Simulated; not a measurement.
# Mg_Si (−2) in a 108-atom cell of SiC (P6_3mc), part 2 of 2

Wanted: the geometry of Mg_Si at charge −2 in SiC (P6_3mc), and the states that it brings. We take a cell of 108 host atoms with 1 Si taken out and 1 Mg put in.

Plane-wave PAW DFT, r2SCAN; relaxation and single points of a defect supercell at fixed charge in a uniform background.

So far: The starting structure; Relaxing the atoms, r2SCAN.

### 3. Single point

Level of this step: plane-wave PAW DFT, r2SCAN; single point of a charged defect supercell on the structure relaxed with r2SCAN; PAW set soft_1.

The relaxed structure is kept and the sampling changed to a 2×2×2 shifted mesh. This run also reports how far each state near the gap is spread.

The sampling is now a 2×2×2 shifted mesh.

File qm2.point/input.yaml:

```yaml
crystal:
  checkpoint: "../qm2.relax.run"
  host: checkpoint
total_charge: -2
basis:
  ecutwfc: 500
  xc_grid: 2
hamiltonian:
  xc: r2scan
  pseudopotentials: { kind: paw, paw: { folder: soft_1 } }
kpoints:
  mp_grid: { grid: [2, 2, 2], shift: [0.5, 0.5, 0.5] }
scf:
  occupations: { method: fermi_dirac, width: 0.01 }
  max_iter: 80
output:
  forces: true
  eigenvalues: true
  charged_corrections:
    epsilon: [7.09, 7.09, 7.35]
    static_epsilon: [10.43, 10.43, 10.95]
    defect_position: [0.666667, 0.666667, 0.499722]
  eigenstates: { localisation: true }
  populations: true
checkpoint:
  read: "../qm2.relax.run"
  write: "../qm2.point.run"
  compress: false
  write_wavefunctions: false
  write_every: 100000
```

On the command line:

```bash
$ dft run input.yaml --threads 4 --pin off --max-ram 15073MiB --backend cpu --events-out ev --progress --plain --runs-dir out
```

Numbers of over 12 decimals in the logs are rounded to 6 here.

Log:

```text
[...]
crystal.checkpoint: the structure is that of <dir>, a `relax` run, at its step 6: its result, under r2scan at a charge of -2 e; 108 atoms read, 0 with a starting moment; crystal.structure_sha256 for this input is
[...]
Crystal: 108 atoms, lattice volume = 1116.095 Å³
Basis set: ecut = 500 eV, 28399 PW (Γ), exchange–correlation on 144×144×240 points (8 copies of the dense FFT grid, shifted against one another)
Bands: 328, of which v1, the nominal top of the filled ones, is band 220 counted from 1 (219 counted from 0)
Symmetry: 1 space group operations
[...]
k-points: 4 of 8 (time reversal used)
[...]
SCF iter   6: F=-49394.953729 eV  HF=-49394.953729 eV  |F-HF|=1.14e-8  |Δ(HF+E_count)|=   5.85e-8  Δρ=2.05e-6  dr2=5.02e-8  dr2_τ=4.96e-9  ethr=2.27e-11  ⟨swp⟩=10.2  Hψ=6644  notcnv=0
SCF 1 converged in 6 iterations: F = -49394.953729 eV  dr2 = 5.02e-8
[...]
SCF converged after 6 iterations
Free energy (F): -49394.953729 eV
[...]
Internal energy: -49394.953729 eV  (E = F + TS)
E sigma→0 (E₀):  -49394.953729 eV
Fermi energy:    11.023847 eV
[...]
--- Forces (eV/Å), atoms counted from 1 ---
  atom   1  Si     0.04294935    -0.02245621     0.03684192
  atom   2  Si    -0.03947129     0.02466209     0.03921100
  [... 2 atoms left out ...]
  atom   5  Si     0.04297790     0.01131888     0.01665532
  [... 23 atoms left out ...]
  atom  29  Si     0.02924673    -0.00874102     0.02969285
  [... 21 atoms left out ...]
  atom  51  Si     0.02579657    -0.03488034     0.01772628
  [... 1 atom left out ...]
  atom  53  Si     0.01352353    -0.03819328     0.01548117
  [... 5 atoms left out ...]
  atom  59  C      0.01435063    -0.01652698     0.01787717
  [... 11 atoms left out ...]
  atom  71  C     -0.13584564     0.07031654    -0.03364981
  [... 17 atoms left out ...]
  atom  89  Si     0.02516718    -0.02276061     0.02996308
  [... 11 atoms left out ...]
  atom 101  Mg     0.05599618    -0.02632770     0.04951065
  [... 2 atoms left out ...]
  atom 104  C      0.09578631    -0.05467344    -0.15346596
  [... 2 atoms left out ...]
  atom 107  C      0.01863288    -0.01513306     0.01556529
  [... 1 atom left out ...]
  max |Σ_I F_I| component: 6.44e-2 eV/Å
[...]
F Makov-Payne    = n/a  (the rows are of the electrons' constant alone; dft place-levels tells what screens the charge)
[...]
--- Band table (eV) ---
[...]
[... further k-points left out ...]
--- Löwdin populations: 108 sites ---
  site symbol       q [e]
     0     Si      2.9464
     1     Si      2.9482
  [... 2 atoms left out ...]
     4     Si      2.9606
  [... 23 atoms left out ...]
    28     Si      2.9608
  [... 21 atoms left out ...]
    50     Si      2.9626
  [... 1 atom left out ...]
    52     Si      2.9607
  [... 5 atoms left out ...]
    58      C      5.2429
  [... 11 atoms left out ...]
    70      C      5.2436
  [... 17 atoms left out ...]
    88     Si      2.9608
  [... 11 atoms left out ...]
   100     Mg      8.4249
  [... 2 atoms left out ...]
   103      C      5.2418
  [... 2 atoms left out ...]
   106      C      5.2428
  [... 1 atom left out ...]
  spilling = 0.010364 (of n_electrons = 440.000000)
```

Wall time 3 min (4 threads of Intel Xeon Platinum 8259CL at 2.50GHz (Skylake/Cascade Lake), shared host); peak memory 8.1 GiB.

Under r2SCAN at a 2×2×2 shifted mesh the largest force component on this structure is 0.15 eV/Å, so it isn't at rest in these settings.

States next to the filling edge at the first k-point, on the run's own zero (eigenstates.tsv). The participation number counts the atoms that a state is spread over, of 108; bands count from 0.

```
spin  band  energy (eV)  occupation  participation  largest share on  share
both   214        8.849        2.00           59.0               C92   0.05
both   215        8.976        2.00           64.2              C107   0.04
both   216        9.022        2.00           57.9               C59   0.04
both   217        9.366        2.00           14.1              C107   0.18
both   218        9.773        2.00            9.4              C104   0.28
both   219       10.008        2.00            8.7               C71   0.27
both   220       12.145        0.00           70.4              Si76   0.03
both   221       12.178        0.00           73.5               Si4   0.02
both   222       12.518        0.00           75.6              Si75   0.03
both   223       12.557        0.00           70.3              Si15   0.03
both   224       12.755        0.00           94.2              Si18   0.02
```

Under r2SCAN at the first k-point of a 2×2×2 shifted mesh, the highest filled state is spread over 9 of 108 atoms, and the lowest empty one, 2.14 eV above it, is spread over 70 of 108 atoms.

Löwdin populations of the atoms near the centre, and their excess over far atoms of the same element, which can also hold differences between inequivalent host sites (the log counts sites from 0):

```
 atom  distance from the centre (Å)  electrons  excess
Mg101                          0.02      8.425       -
  C59                          2.05      5.243   0.256
 C107                          2.05      5.243   0.256
  C71                          2.05      5.244   0.257
 C104                          2.09      5.242   0.255
 Si89                          3.06      2.961   0.005
 Si29                          3.06      2.961   0.005
 Si53                          3.06      2.961   0.004
```

From the caveats of place-levels on the r2SCAN run of this state at a 2×2×2 shifted mesh, each cut to its opening words:

- charge −2: it parts from the run at its places by a charge that spreads by about 1.9 Å along one vector (1.4 Å or more is wide), by its potential at epsilon [7.09, 7.09, [...]

### 4. Results

* charge: −2
* total moment: none, the run has no spin polarisation
* energy gained in the first finished relaxation of this state as set up: 5.79 eV, from the randomly displaced start
* largest displacement from the ideal sites: 0.19 Å
* neighbours of Mg101: C 2.05, C 2.06, C 2.06, C 2.07, Si 3.07, Si 3.07, Si 3.07, Si 3.07, Si 3.07, Si 3.07, Si 3.07, Si 3.07, Si 3.07, Si 3.08 Å
* move of Mg101 off its site: 0.02 Å
* highest filled state at the first k-point: spread over 9 of 108 atoms
* lowest empty state at the first k-point: 2.14 eV above it, spread over 70 of 108 atoms

At charge −2 the cell relaxes by 5.79 eV from its start (a figure that depends in part on that start) in its first finished relaxation; after the last one (r2SCAN) atoms stand up to 0.19 Å from the ideal sites; at the first k-point the highest filled state is spread over 9 of 108 atoms and the lowest empty one lies 2.14 eV above it. place-levels (r2SCAN) holds charge −2 at 0 μB, and puts (−1/−2) at 1.04 eV above the valence top, with a gap of 2.37 eV. The energy fell by 5.785 eV from the randomly displaced start; against the sites as typed, C104 ends farthest off, by 0.19 Å, once the mean shift is taken out. Against a neutral run at the same places, place-levels reads the difference in charge as wide (1.87 Å where it is widest against the cell, wide from 1.39 Å); the carrier so read can be that of either run. Keep in mind: r2SCAN makes the gap too small and tends to spread out bound carriers; force components of up to 0.15 eV/Å remain in a run at the final settings.

[Logs are printed without paths, hosts, clocks, repeated set-up lines and the standing remarks that a program may print on its own settings, such as how far it seeks lower states.]

[Hosts, paths, dates, database ids (printed as entryN), source tags and the programs' standing remarks are cut or masked in the printed files.]

[A defect's name tells the site on which it was built; relaxed atoms can leave that site.]

[For some hosts the program warned that the k-mesh of the response run may be too coarse for force constants and the static dielectric constant; such warnings are not shown here.]
